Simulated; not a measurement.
# Magnetic state of CuF2 from several starts

Aim: find out whether CuF2 carries moments, and which collinear order costs least.

Main program and level: unnamed code; LDA with U = 4.8 eV on Cu d; plane-wave spin-polarised DFT, collinear, default PAW files, self-consistent single point.

## Step 1: The starting structure

The structure is tetragonal, space group P4/mmm (No. 123). Conventional cell: a = 3.747 Å, b = 3.747 Å, c = 3.607 Å, α = 90.00°, β = 90.00°, γ = 90.00°. Nearest to Cu lie 4 F at 1.87 Å. F has 2 Cu at 1.87 Å nearest. Farther neighbours and most contacts between anions are not listed.

As a file:

```cif
data_structure
_symmetry_space_group_name_H-M 'P4/mmm'
_symmetry_Int_Tables_number 123
_cell_length_a 3.7470
_cell_length_b 3.7470
_cell_length_c 3.6073
_cell_angle_alpha 90.000
_cell_angle_beta 90.000
_cell_angle_gamma 90.000
_cell_volume 50.65
loop_
_atom_site_label
_atom_site_type_symbol
_atom_site_symmetry_multiplicity
_atom_site_Wyckoff_symbol
_atom_site_fract_x
_atom_site_fract_y
_atom_site_fract_z
_atom_site_occupancy
Cu1 Cu 1 a 0.00000 0.00000 0.00000 1
F1 F 2 f 0.50000 0.00000 0.00000 1
```

## Step 2: Order 1, typed as ferro +

A self-consistent run from these starting moments shows which magnetic state they lead to.

All moments start parallel, the simplest order.

input.yaml reads:

```yaml
crystal:
  lattice:
    - [3.747011, 0.0, 0.0]
    - [0.0, 3.747011, 0.0]
    - [0.0, 0.0, 3.607305]
  atoms:
    - { symbol: Cu, position: [0.0, 0.0, 0.0], spin: 1.0 }
    - { symbol: F, position: [0.5, 0.0, 0.0] }
    - { symbol: F, position: [0.0, 0.5, 0.0] }
magnetization:
  spin_polarized: true
kpoints:
  mp_grid: { grid: [8, 8, 8] }
hamiltonian:
  xc: lda
  hubbard: { sites: [{ species: Cu, l: d, u_eff: 4.8 }] }
scf:
  occupations: { method: fermi_dirac, width: 0.05 }
checkpoint:
  write: ground.run
  compress: false
  write_wavefunctions: false
  write_every: 100000
```

Command:

```sh
$ dft run input.yaml --threads 2 --pin off --max-ram 5120MiB --backend cpu --events-out ev --progress --plain --runs-dir out
```

Numbers of over 12 decimals in the logs are rounded to 6 here.

The log of the run:

```text
Cu: projections on atomic orbitals take those of the free atom [Ne] 3s2 3p6 3d10 4s1, of charge +0.00 (hamiltonian.pseudopotentials.projection_atoms); the dataset's partial waves leave at most 2.0e-6 of an orbital's norm unspanned inside its sphere
F: projections on atomic orbitals take those of the free atom [He] 2s2 2p5, of charge +0.00 (hamiltonian.pseudopotentials.projection_atoms); the dataset's partial waves leave at most 1.6e-8 of an orbital's norm unspanned inside its sphere
Engine: dft, aarch64-unknown-linux-gnu
Pseudopotentials: kind: paw
Pseudopotential: Cu, paw, valence charge 19, recommended cutoff 420 eV (normal), Cu.paw
Pseudopotential: F, paw, valence charge 7, recommended cutoff 420 eV (normal), F.paw
Functional definition: SPW92
  exchange = slater_x
  correlation = pw_c
Crystal: 3 atoms, lattice volume = 50.647 Å³
Basis set: ecut = 420 eV, 989 PW (Γ)
Bands: 21, of which v1, the nominal top of the filled ones, is band 17 counted from 1 (16 counted from 0)
Symmetry: 16 space group operations
Space group: P4/mmm (ITA 123), of the structure as read, at distance tolerance 3.7e-5 Å
Magnetic group: BNS 123.339 (UNI 999), of the structure as read, at distance tolerance 3.7e-5 Å
k-points: 75 of 512
Non-local potential: Cu, projectors of the file, l = 0: 3, l = 1: 2, l = 2: 3, l = 3: 1
Non-local potential: F, projectors of the file, l = 0: 2, l = 1: 2, l = 2: 1
PAW form: soft (Blöchl's): semilocal exchange-correlation on the pseudo side does not see the compensation charge
PAW frozen core: Cu, regenerated for the run's functional, and the local potential with it (the file was generated under x = pbe(κ = 0.804, μ = 0.219515), c = pbe(β = 0.066725))
PAW frozen core: F, regenerated for the run's functional, and the local potential with it (the file was generated under x = pbe(κ = 0.804, μ = 0.219515), c = pbe(β = 0.066725))
PAW one-centre angular grid: Cu, 590 points (default); XC on 64 Gauss nodes
PAW one-centre angular grid: F, 110 points (default); XC on 64 Gauss nodes
Initial density: superposition of atomic densities (chi_scale 0.1, normalization cell, long waves kept (reshape's long-wave potential 0.06 eV rms))
Starting moments: Σ|m| = 1 μB on 1 of 3 sites
Initial wavefunctions: pseudopotential atomic-orbital guess
Functional: x = slater, c = lda
SCF iter   1: F=—  HF=-8144.680081 eV  |F-HF|=—  |Δ(HF+E_count)|=         —  Δρ=1.74e-1 (↑7.75e-2 ↓1.74e-1)  dr2=2.14e1  dr2_m=2.12e0  M=0.056 μB ∫|m|=0.076 μB  β_m=0.30  ethr=3.10e-3  ⟨swp⟩=5.8  Hψ=14360  notcnv=0
preconditioner: auto → none  [metal: Δε(μ)=0.004 eV  Ē_g=15.970 eV  σ=0.050 eV  W_gap=0.02  n_scr=18 (ndim 8)  ℏωp=26.1 eV  f_vac=0.347  D(μ)=1.66/eV (n_scr^D=18)  sad-step TF]
SCF iter   2: F=—  HF=-8140.186991 eV  |F-HF|=—  |Δ(HF+E_count)|=    4.49e0  Δρ=5.80e-2 (↑4.24e-2 ↓5.80e-2)  dr2=1.26e0  dr2_m=6.76e-1  M=0.210 μB ∫|m|=0.220 μB  β_m=0.30  ethr=3.10e-3  ⟨swp⟩=3.1  Hψ=8108  notcnv=0
preconditioner: auto → Resta (q_TF=auto, 2.540 Å⁻¹)  ε∞=3.9  [insulator: Δε(μ)=0.189 eV  Ē_g=15.313 eV  σ=0.050 eV  W_gap=0.68  n_scr=18 (ndim 8)  ℏωp=26.1 eV  f_vac=0.347  D(μ)=0.70/eV (n_scr^D=0)  ε∞_Penn≈3.9]
spin=Collinear: Resta preconditioning applied to the charge; magnetization (m = ρ↑ − ρ↓) channel mixes plain (no charge-response kernel on spin).
SCF iter   3: F=—  HF=-8139.932393 eV  |F-HF|=—  |Δ(HF+E_count)|=   2.55e-1  Δρ=3.34e-2 (↑3.04e-2 ↓3.34e-2)  dr2=3.16e-1  dr2_m=2.91e-1  M=0.227 μB ∫|m|=0.234 μB  β_m=0.30  ethr=3.10e-3  ⟨swp⟩=2.0  Hψ=6042  notcnv=0  defer=23
SCF iter   4: F=—  HF=-8140.059864 eV  |F-HF|=—  |Δ(HF+E_count)|=   1.27e-1  Δρ=2.04e-2 (↑2.04e-2 ↓1.16e-2)  dr2=6.91e-2  dr2_m=8.72e-2  M=0.291 μB ∫|m|=0.297 μB  β_m=0.30  ethr=9.56e-4  ⟨swp⟩=2.6  Hψ=7239  notcnv=0  defer=25
SCF iter   5: F=—  HF=-8140.196615 eV  |F-HF|=—  |Δ(HF+E_count)|=   1.37e-1  Δρ=1.47e-2 (↑1.47e-2 ↓6.05e-3)  dr2=7.04e-2  dr2_m=2.63e-2  M=0.332 μB ∫|m|=0.337 μB  β_m=0.30  ethr=2.09e-4  ⟨swp⟩=2.0  Hψ=5849  notcnv=0  defer=20
SCF iter   6: F=—  HF=-8140.252802 eV  |F-HF|=—  |Δ(HF+E_count)|=   5.62e-2  Δρ=1.15e-2 (↑3.82e-3 ↓1.15e-2)  dr2=4.75e-2  dr2_m=1.40e-2  M=0.335 μB ∫|m|=0.340 μB  β_m=0.30  ethr=2.09e-4  ⟨swp⟩=2.6  Hψ=5608  notcnv=0  defer=20
SCF iter   7: F=—  HF=-8140.264607 eV  |F-HF|=—  |Δ(HF+E_count)|=   1.18e-2  Δρ=4.31e-3 (↑4.31e-3 ↓3.04e-3)  dr2=8.84e-3  dr2_m=3.74e-3  M=0.349 μB ∫|m|=0.356 μB  β_m=1.00  ethr=1.44e-4  ⟨swp⟩=2.3  Hψ=5646  notcnv=0  defer=20
SCF iter   8: F=—  HF=-8140.277506 eV  |F-HF|=—  |Δ(HF+E_count)|=   1.29e-2  Δρ=2.86e-3 (↑2.86e-3 ↓2.09e-3)  dr2=5.51e-3  dr2_m=1.83e-4  M=0.359 μB ∫|m|=0.366 μB  β_m=1.00  ethr=2.68e-5  ⟨swp⟩=2.0  Hψ=5591  notcnv=0  defer=20
SCF iter   9: F=—  HF=-8140.285752 eV  |F-HF|=—  |Δ(HF+E_count)|=   8.25e-3  Δρ=2.57e-3 (↑2.57e-3 ↓1.83e-3)  dr2=2.60e-4  dr2_m=2.19e-3  M=0.392 μB ∫|m|=0.399 μB  β_m=1.00  ethr=1.67e-5  ⟨swp⟩=1.0  Hψ=3186  notcnv=0  defer=20
SCF iter  10: F=—  HF=-8140.293424 eV  |F-HF|=—  |Δ(HF+E_count)|=   7.67e-3  Δρ=3.85e-3 (↑3.35e-3 ↓3.85e-3)  dr2=5.27e-4  dr2_m=5.84e-3  M=0.450 μB ∫|m|=0.458 μB  β_m=1.00  ethr=7.87e-7  ⟨swp⟩=2.0  Hψ=5662  notcnv=0  defer=20
[...]
spin-set hold released at iteration 15 (site moments' squared step at or under half its running peak, from the soft ceiling on): the magnetisation degrees of freedom join the quasi-Newton model from the next iteration; the mixer history was flushed
[...]
SCF iter  20: F=—  HF=-8140.430259 eV  |F-HF|=—  |Δ(HF+E_count)|=   5.96e-3  Δρ=1.13e-3 (↑6.64e-4 ↓1.13e-3)  dr2=6.21e-4  dr2_m=8.09e-5  M=0.971 μB ∫|m|=1.006 μB  β_m=0.69  ethr=7.87e-7  ⟨swp⟩=2.8  Hψ=7531  notcnv=0  defer=25
SCF iter  21: F=—  HF=-8140.429252 eV  |F-HF|=—  |Δ(HF+E_count)|=   1.01e-3  Δρ=1.51e-3 (↑1.23e-3 ↓1.51e-3)  dr2=2.32e-4  dr2_m=7.91e-4  M=0.976 μB ∫|m|=1.013 μB  β_m=0.75  ethr=7.87e-7  ⟨swp⟩=2.0  Hψ=6089  notcnv=0  defer=25
SCF iter  22: F=—  HF=-8140.429869 eV  |F-HF|=—  |Δ(HF+E_count)|=   6.17e-4  Δρ=2.89e-4 (↑2.89e-4 ↓2.86e-4)  dr2=5.43e-5  dr2_m=2.79e-5  M=0.969 μB ∫|m|=1.003 μB  β_m=0.80  ethr=7.03e-7  ⟨swp⟩=2.0  Hψ=5308  notcnv=0  defer=25
SCF iter  23: F=—  HF=-8140.429874 eV  |F-HF|=—  |Δ(HF+E_count)|=   4.89e-6  Δρ=7.63e-5 (↑4.39e-5 ↓7.63e-5)  dr2=5.63e-6  dr2_m=2.52e-7  M=0.969 μB ∫|m|=1.004 μB  β_m=0.90  ethr=1.65e-7  ⟨swp⟩=2.1  Hψ=4841  notcnv=0  defer=25
SCF iter  24: F=—  HF=-8140.429875 eV  |F-HF|=—  |Δ(HF+E_count)|=   1.08e-6  Δρ=1.11e-5 (↑1.11e-5 ↓8.95e-6)  dr2=2.60e-7  dr2_m=2.20e-8  M=0.969 μB ∫|m|=1.004 μB  β_m=0.95  ethr=1.71e-8  ⟨swp⟩=2.5  Hψ=4756  notcnv=0  defer=25
iter 25 did not close the SCF: its close was put off for a magnetic moment that had not settled (scf_convergence_deferred on its scf_iter line)
SCF iter  25: F=-8140.429875 eV  HF=-8140.429875 eV  |F-HF|=4.20e-8  |Δ(HF+E_count)|=   1.72e-7  Δρ=8.68e-6 (↑8.68e-6 ↓8.31e-6)  dr2=1.81e-8  dr2_m=3.15e-8  M=0.969 μB ∫|m|=1.004 μB  β_m=0.98  ethr=3.03e-10  ⟨swp⟩=1.2  Hψ=8395  notcnv=0
iter 26 did not close the SCF: its close was put off for a magnetic moment that had not settled (scf_convergence_deferred on its scf_iter line)
SCF iter  26: F=-8140.429875 eV  HF=-8140.429875 eV  |F-HF|=7.16e-9  |Δ(HF+E_count)|=   3.99e-8  Δρ=6.86e-6 (↑5.44e-6 ↓6.86e-6)  dr2=4.17e-9  dr2_m=1.64e-8  M=0.969 μB ∫|m|=1.004 μB  β_m=0.93  ethr=5.47e-11  ⟨swp⟩=1.0  Hψ=9056  notcnv=0
SCF iter  27: F=-8140.429875 eV  HF=-8140.429875 eV  |F-HF|=1.20e-9  |Δ(HF+E_count)|=   9.60e-9  Δρ=2.84e-6 (↑2.19e-6 ↓2.84e-6)  dr2=8.71e-10  dr2_m=2.73e-9  M=0.969 μB ∫|m|=1.004 μB  ethr=1.26e-11  ⟨swp⟩=1.0  Hψ=8354  notcnv=0
SCF 1 converged in 27 iterations: F = -8140.429875 eV  dr2 = 8.71e-10
  greatest PAW one-centre occupation: 1.000 electrons in one spin orbital (limit 2), on the Cu atom at site 0 (counted from 0), in its partial waves of l = 0
SCF converged after 27 iterations
Magnetization: 0.9691 μB (16.9845 up, 16.0155 down)
Absolute magnetization: 0.9899 μB (∫|ρ↑−ρ↓|, with the PAW one-centre terms)
Spin contamination: 0.0020 ħ² per cell (⟨S²⟩ above its minimum at these occupations)
Per-site moments (μB) at R_I (Å): [(0.743075, 0.77282101875), (0.096235, 0.77282101875), (0.096235, 0.77282101875)]
Free energy (F): -8140.429875 eV
Harris-Foulkes:  -8140.429875 eV  (|F-HF|=1.20e-9)
Internal energy: -8140.428167 eV  (E = F + TS)
E sigma→0 (E₀):  -8140.429021 eV
Entropy (-TS):   -0.001708 eV (-0.569 meV/atom)
Fermi energy:    1.033051 eV
--- Per-component energies (eV) ---
  E_band       = -766.699746
  E_kinetic    = 702.180174
  E_local      = -7684.623387  (includes V_loc(G=0)·N_el)
  E_nonlocal   = 543.290310
  E_hartree    = 3290.365945
  E_xc         = -240.876947
  E_vxc        = -311.975773  (∫ρ·V_xc dr)
  E_hubbard    = 0.655357  (on-site DFT+U / exact-exchange correction)
  E_vhub       = -20.763746  (the Hubbard potential's part of the band-sum identity)
  E_paw        = -1963.038615  (= ΣΔE_a)
  E_vpaw       = -575.545015  (= ΣTr[D̂ρ^β])
  E_aug_tail   = 0.004198  (compensation charges beyond the density's cutoff)
  E_ewald      = -2789.061366
  E_core_change = 0.676164  (= ΣΔE_core)
  E_smearing   = -0.001708  (= −TS)
  E_closure    = 0.000000  (closes the sum)
  Σ components = -8140.429875   (vs F -8140.429875, Δ=0.00e0)
Occupation matrices written to <dir>
```

Run time: 10 s. Hardware: 2 threads of Arm Neoverse V2, shared host; peak memory 0.4 GiB; 20 s of CPU time.

Site moment by atom:

```tsv
atom	site moment (μB)
Cu1	0.743
F2	0.096
F3	0.096
```

The run ends ferromagnetic, with moments up to 0.743 μB.

## Step 3: Run 2 (antiferro q=(1/2,1/2,1/2) +−)

Wavevectors q are in fractions of the reciprocal vectors of the first cell as typed.

Opposed moments come next; the k mesh has the same density, so that energies compare.

The shells start from the occupation matrices of the lowest run so far, in the hope that the orders share one orbital state.

This order needs a doubled cell of 6 atoms.

input.yaml reads:

```yaml
crystal:
  lattice:
    - [7.494022, 0.0, 0.0]
    - [3.747011, 3.747011, 0.0]
    - [3.747011, 0.0, 3.607305]
  atoms:
    - { symbol: Cu, position: [0.0, 0.0, 0.0], spin: 1.0 }
    - { symbol: Cu, position: [0.5, 0.0, 0.0], spin: -1.0 }
    - { symbol: F, position: [0.25, 0.0, 0.0] }
    - { symbol: F, position: [0.75, 0.0, 0.0] }
    - { symbol: F, position: [0.75, 0.5, 0.0] }
    - { symbol: F, position: [0.25, 0.5, 0.0] }
magnetization:
  spin_polarized: true
kpoints:
  mp_grid: { grid: [4, 8, 8] }
hamiltonian:
  xc: lda
  hubbard:
    occupation_matrices:
      a0_more:
        matrix:
          - [0.9825, 0.0, 0.0, 0.0, 0.0]
          - [0.0, 0.996, 0.0, 0.0, 0.0]
          - [0.0, 0.0, 0.996, 0.0, 0.0]
          - [0.0, 0.0, 0.0, 0.9864, 0.0]
          - [0.0, 0.0, 0.0, 0.0, 0.9947]
      a0_less:
        matrix:
          - [0.9801, 0.0, 0.0, 0.0, 0.0]
          - [0.0, 0.9968, 0.0, 0.0, 0.0]
          - [0.0, 0.0, 0.9968, 0.0, 0.0]
          - [0.0, 0.0, 0.0, 0.2732, 0.0]
          - [0.0, 0.0, 0.0, 0.0, 0.9953]
    sites:
      - { site: 0, l: d, u_eff: 4.8, starting_ns: [{ spin: up, occupation_matrix: a0_more }, { spin: down, occupation_matrix: a0_less }] }
      - { site: 1, l: d, u_eff: 4.8, starting_ns: [{ spin: up, occupation_matrix: a0_less }, { spin: down, occupation_matrix: a0_more }] }
scf:
  occupations: { method: fermi_dirac, width: 0.05 }
  lower_state_search: "off"
checkpoint:
  write: ground.run
  compress: false
  write_wavefunctions: false
  write_every: 100000
```

The log of the run:

```text
[...]
Crystal: 6 atoms, lattice volume = 101.294 Å³
Basis set: ecut = 420 eV, 1973 PW (Γ)
Bands: 41, of which v1, the nominal top of the filled ones, is band 33 counted from 1 (32 counted from 0)
Symmetry: 16 space group operations
[...]
k-points: 39 of 256
[...]
Starting moments: Σ|m| = 2 μB on 2 of 6 sites
Starting magnetic order: antiferromagnet; a translation exchanges its spin sublattices: spin-degenerate at every k-point
[...]
SCF iter   1: F=—  HF=-16287.371939 eV  |F-HF|=—  |Δ(HF+E_count)|=         —  Δρ=1.27e-1 (↑1.27e-1 ↓1.27e-1)  dr2=3.82e1  dr2_m=3.59e0  M=0.000 μB ∫|m|=0.264 μB  β_m=0.30  ethr=3.10e-3  ⟨swp⟩=5.9  Hψ=6296  notcnv=0  defer=2
[...]
SCF iter   7: F=—  HF=-16281.165429 eV  |F-HF|=—  |Δ(HF+E_count)|=   8.66e-3  Δρ=1.05e-3 (↑1.05e-3 ↓1.05e-3)  dr2=3.53e-3  dr2_m=2.24e-5  M=0.000 μB ∫|m|=1.637 μB  β_m=0.30  ethr=3.26e-5  ⟨swp⟩=2.0  Hψ=1546  notcnv=0  defer=92
[...]
spin-set hold released at iteration 7 (site moments contracting): the magnetisation degrees of freedom join the quasi-Newton model from the next iteration; the mixer history was flushed
SCF iter   8: F=—  HF=-16281.172827 eV  |F-HF|=—  |Δ(HF+E_count)|=   7.40e-3  Δρ=7.86e-4 (↑7.86e-4 ↓7.86e-4)  dr2=2.03e-3  dr2_m=1.37e-5  M=0.000 μB ∫|m|=1.640 μB  β_m=0.65  ethr=5.35e-6  ⟨swp⟩=1.9  Hψ=1541  notcnv=0  defer=92
[...]
SCF iter  16: F=-16281.180688 eV  HF=-16281.180688 eV  |F-HF|=1.99e-8  |Δ(HF+E_count)|=   7.42e-9  Δρ=2.57e-6 (↑2.57e-6 ↓2.57e-6)  dr2=1.64e-8  dr2_m=2.86e-10  M=0.000 μB ∫|m|=1.649 μB  ethr=7.09e-12  ⟨swp⟩=1.0  Hψ=4549  notcnv=0
SCF 1 converged in 16 iterations: F = -16281.180688 eV  dr2 = 1.64e-8
[...]
SCF converged after 16 iterations
an eigenvalue changed by more than its tolerance at an iteration that met the thresholds in force, so the SCF went on 2 times, its first undamped step at iteration 15: the last check found none over its tolerance
Magnetization: 0.0000 μB (33.0000 up, 33.0000 down)
Absolute magnetization: 1.6180 μB (∫|ρ↑−ρ↓|, with the PAW one-centre terms)
[...]
Per-site moments (μB) at R_I (Å): [(0.674401, 0.77282101875), (-0.674401, 0.77282101875), (-1.9108953263016673e-16, 0.77282101875), (2.8273228328659164e-16, 0.77282101875), (4.673962540685446e-18, 0.77282101875), (7.729717086426331e-19, 0.77282101875)]
Free energy (F): -16281.180688 eV
[...]
Internal energy: -16281.180688 eV  (E = F + TS)
E sigma→0 (E₀):  -16281.180688 eV
Fermi energy:    0.866803 eV
[...]
--- Specified on-site occupations, and those of the state reported ---
  electrons in the specified blocks: 18.3956 specified, 18.4662 found
  site 1 (l=d) ↑: largest change of an orbital's occupation 0.0467; electrons 4.2422 specified, 4.2893 found; spectral distance 0.0467
  site 0 (l=d) ↓: largest change of an orbital's occupation 0.0467; electrons 4.2422 specified, 4.2893 found; spectral distance 0.0467
[...]
Occupation matrices written to <dir>
```

It took 8.1 s on 2 threads; peak memory 0.54 GiB.

Site moment by atom:

```tsv
atom	site moment (μB)
Cu1	0.674
Cu2	-0.674
F3	0.000
F4	0.000
F5	0.000
F6	0.000
```

The run ends antiferromagnetic, with moments up to 0.674 μB, 53.5 meV an atom below the first run in free energy.

## Step 4: Start 3: antiferro q=(0,0,1/2) +−

The density is converged from the given moments; the state reached depends on that start.

The shells start from the occupation matrices of the lowest run so far, in the hope that the orders share one orbital state.

The cell is doubled to 6 atoms to hold this order.

This run holds the same structure in another cell (a 7.494 → 3.747 Å, b 5.299 → 3.747 Å, c 5.201 → 7.215 Å, α 59.4 → 90.0°, β 43.9 → 90.0°, γ 45.0 → 90.0°).

input.yaml reads:

```yaml
crystal:
  lattice:
    - [3.747011, 0.0, 0.0]
    - [0.0, 3.747011, 0.0]
    - [0.0, 0.0, 7.21461]
  atoms:
    - { symbol: Cu, position: [0.0, 0.0, 0.0], spin: 1.0 }
    - { symbol: Cu, position: [0.0, 0.0, 0.5], spin: -1.0 }
    - { symbol: F, position: [0.5, 0.0, 0.0] }
    - { symbol: F, position: [0.5, 0.0, 0.5] }
    - { symbol: F, position: [0.0, 0.5, 0.0] }
    - { symbol: F, position: [0.0, 0.5, 0.5] }
magnetization:
  spin_polarized: true
kpoints:
  mp_grid: { grid: [8, 8, 4] }
hamiltonian:
  xc: lda
  hubbard:
    occupation_matrices:
      a0_more:
        matrix:
          - [0.9818, 0.0, 0.0, 0.0, 0.0]
          - [0.0, 0.9962, 0.0, 0.0, 0.0]
          - [0.0, 0.0, 0.9962, 0.0, 0.0]
          - [0.0, 0.0, 0.0, 0.9747, 0.0]
          - [0.0, 0.0, 0.0, 0.0, 0.9949]
      a0_less:
        matrix:
          - [0.98, 0.0, 0.0, 0.0, 0.0]
          - [0.0, 0.9969, 0.0, 0.0, 0.0]
          - [0.0, 0.0, 0.9969, 0.0, 0.0]
          - [0.0, 0.0, 0.0, 0.3199, 0.0]
          - [0.0, 0.0, 0.0, 0.0, 0.9955]
    sites:
      - { site: 0, l: d, u_eff: 4.8, starting_ns: [{ spin: up, occupation_matrix: a0_more }, { spin: down, occupation_matrix: a0_less }] }
      - { site: 1, l: d, u_eff: 4.8, starting_ns: [{ spin: up, occupation_matrix: a0_less }, { spin: down, occupation_matrix: a0_more }] }
scf:
  occupations: { method: fermi_dirac, width: 0.05 }
  lower_state_search: "off"
checkpoint:
  write: ground.run
  compress: false
  write_wavefunctions: false
  write_every: 100000
```

The log of the run:

```text
[...]
Crystal: 6 atoms, lattice volume = 101.294 Å³
Basis set: ecut = 420 eV, 1977 PW (Γ)
Bands: 41, of which v1, the nominal top of the filled ones, is band 33 counted from 1 (32 counted from 0)
Symmetry: 16 space group operations
[...]
k-points: 45 of 256
[...]
Starting moments: Σ|m| = 2 μB on 2 of 6 sites
[...]
Free energy (F): -16280.859954 eV
[...]
Internal energy: -16280.856542 eV  (E = F + TS)
E sigma→0 (E₀):  -16280.858248 eV
Entropy (-TS):   -0.003412 eV (-0.569 meV/atom)
Fermi energy:    1.033087 eV
[...]
--- Specified on-site occupations, and those of the state reported ---
  electrons in the specified blocks: 18.4660 specified, 18.3955 found
[...]
Occupation matrices written to <dir>
[key lines of the parts left out:]
SCF converged after 21 iterations
Magnetization: 0.0000 μB (33.0000 up, 33.0000 down)
```

Elapsed: 9.1 s, on 2 threads; peak memory 0.54 GiB; 17 s of CPU time.

Site moment by atom:

```tsv
atom	site moment (μB)
Cu1	0.743
Cu2	-0.743
F3	0.096
F4	-0.096
F5	0.096
F6	-0.096
```

The run ends antiferromagnetic, with moments up to 0.743 μB.

(Part 1 of 2 ends here.)

[Logs and program files are shortened in this print: banners, set-up blocks, solver, clock and traceback lines can be left out without a mark of their own.]

[Logs are printed without paths, hosts, clocks, repeated set-up lines and the standing remarks that a program may print on its own settings, such as how far it seeks lower states.]

[Hosts, paths, dates, database ids (printed as entryN), source tags and the programs' standing remarks are cut or masked in the printed files.]

[Where a cell is said to come from a database of computed structures, the database is the Materials Project.]
